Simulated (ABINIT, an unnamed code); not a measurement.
BeTe (F-43m), treated twice.

The database entry behind the starting cell differs from later determinations by our own check (an axis about 1.5 % short against later determinations), so it need not match the best structure at ambient conditions.

```
Be Te
1.0
     0.00000    2.77000    2.77000
     2.77000    0.00000    2.77000
     2.77000    2.77000    0.00000
Be Te
1 1
Cartesian
  0.0000 0.0000 0.0000
  1.3850 1.3850 1.3850
```

The cell and positions come from the Crystallography Open Database and are kept as given unless a step says otherwise. Spin-orbit coupling is left out unless a run names it.

The first (ABINIT, G0W0 on LDA, norm-conserving files, 4×4×4 mesh, 38 bands, screening to 114.3 eV, Godby-Needs plasmon pole) moved the gap on the mesh from 1.77 eV to 3.04 eV.

Q: What gap does the second give (ABINIT, one-shot COHSEX on LDA, norm-conserving files, 4×4×4 mesh, 38 bands, screening to 114.3 eV, static)?

3.48 eV, that is +0.44 eV from the first. The static limit lacks the factor Z and usually overshoots.

In the one-shot COHSEX run levels were corrected at 2 k points alone, so a gap called «on the mesh» is the least over those, and an edge elsewhere would be missed.

The 4×4×4 mesh is coarse for this cell, which bears on the long-range parts of exchange and screening.

Measured cost of this study's runs, whether or not they are used above (ABINIT, LDA, BeTe, 2 atoms, cutoff 38 Ha), all on 1 thread of Intel Xeon Platinum 8259CL at 2.50GHz (Skylake/Cascade Lake), shared host:

| run | k-mesh | bands | screening cutoff | frequencies | wall time |
| --- | --- | --- | --- | --- | --- |
| SCF | 6×6×6 | – | – | – | 30 s |
| states at fixed density | 4×4×4 | 85 | – | – | 72 s |
| screening | 4×4×4 | 38 | 4.2 Ha | plasmon pole | 20 s |
| G0W0 self-energy | 4×4×4 | 38 | 4.2 Ha | plasmon pole | 7.9 s |
| one-shot COHSEX self-energy | 4×4×4 | 38 | 4.2 Ha | – | 4.7 s |

Each time is that of one step. Some steps read the files of earlier runs, which need not all be listed here.

[Paths, hosts, dates, memory and timing lines, banners, echoed tables and standing remarks are left out of the program output.]

[Logs are printed without paths, hosts, clocks, repeated set-up lines and the standing remarks that a program may print on its own settings, such as how far it seeks lower states.]

[Runs of the session that timed out or met a known fault of the program may be left out.]

[Hosts, paths, dates, database ids (printed as entryN), source tags and the programs' standing remarks are cut or masked in the printed files.]

[G0W0 gaps are taken among the corrected bands and points alone; a level outside them can change the order at an edge.]

[Where the unnamed code stands beside ABINIT at settings called matched, ABINIT's density can come from a denser mesh and the files from another edition; pairs whose starting gaps differed by over 0.03 eV were left out, so agreement reads better than it is.]
